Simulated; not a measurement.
## LaTe (Fm-3m): vibrational entropy S against temperature, fitted and tested on a withheld row

System: LaTe (Fm-3m), 1 La and 1 Te in the cell. Cell as run: a = 4.518, b = 4.518, c = 4.518 Å, angles 60.0, 60.0, 60.0°, 2 atoms. From the study “Lattice dynamics of LaTe (Fm-3m)”.

Method: DFT PBEsol, scalar-relativistic, plane waves, PAW; PAW set soft_1. Settings shared by all rows: cutoff 420 eV, 12×12×12 k-mesh, 4×4×4 q-mesh, Methfessel-Paxton occupations, smearing width 0.2 eV, PAW set soft 1. The phonon runs are without spin polarisation, although the cell has an odd electron count. Spin-orbit coupling is left out, which can matter for the heavy elements here. These are harmonic frequencies at zero temperature: anharmonic shifts, linewidths and thermal expansion are left out.

Harmonic thermodynamic functions per atom, from the density of states. Interpolated from a 4×4×4 q mesh.

The table, with one value held back:

```tsv
temperature (K)	vibrational entropy S (J/mol-atom/K)
0	0.00
50	8.09
100	19.97
200	35.51
300	45.27
400	52.32
500	57.83
600	62.34
700	?
800	69.49
900	72.42
1000	75.04
```

**Question.** What vibrational entropy S should the row at temperature = 700 K hold? Fit a suitable law to the other rows.

**Law.** At high temperature the harmonic entropy is S = 3R [ln(T/θ₀) + 1] + b/T², with kθ₀ the geometric mean of ħω, so S − 3R ln T is a straight line in 1/T² (3R = 24.943 J/(mol K), T in K). Only rows from 300 K up are used. In symbols, S − 3R ln T = c0 + c1 (10⁴/T²), with vibrational entropy S in J/mol-atom/K.

**Fit.** Least squares on 7 rows: the means are 0.0399084 for 10⁴/T² and -97.1855 for S − 3R ln T; the sums about the means are Sxx = 0.00797109 and Sxy = 0.0205491. So c1 = Sxy/Sxx = 2.578 and c0 = -97.1855 − c1 × 0.0399084 = -97.2884.

```tsv
temperature (K)	10⁴/T²	S − 3R ln T	computed	fit	computed − fit
300	0.11111	-97.0017	45.27	45.270	0.000
400	0.0625	-97.1275	52.32	52.320	0.000
500	0.04	-97.1835	57.83	57.828	0.002
600	0.027778	-97.2212	62.34	62.344	-0.004
800	0.015625	-97.2469	69.49	69.489	0.001
900	0.012346	-97.2549	72.42	72.418	0.002
1000	0.01	-97.2629	75.04	75.040	0.000
```

The intercept is 3R (1 − ln θ₀), so θ₀ = exp(1 − c0/3R) = 134 K, or 93.4 cm⁻¹.

**Prediction.** At temperature = 700 K, 10⁴/T² = 0.020408, the fit gives S − 3R ln T = -97.2358, so the law predicts 66.170 J/mol-atom/K. The computed value is 66.17 J/mol-atom/K, within one unit of its last digit of the prediction. The row lies between fitted rows, so this is an interpolation.

The run (DFPT phonons, PBEsol, LaTe, 2 atoms, k-mesh 12×12×12, cutoff 420 eV, q-mesh 4×4×4) took 9.4 min on 4 threads of Arm Neoverse V1, shared host.

[Logs are printed without paths, hosts, clocks, repeated set-up lines and the standing remarks that a program may print on its own settings, such as how far it seeks lower states.]

[Hosts, paths, dates, database ids (printed as entryN), source tags and the programs' standing remarks are cut or masked in the printed files.]
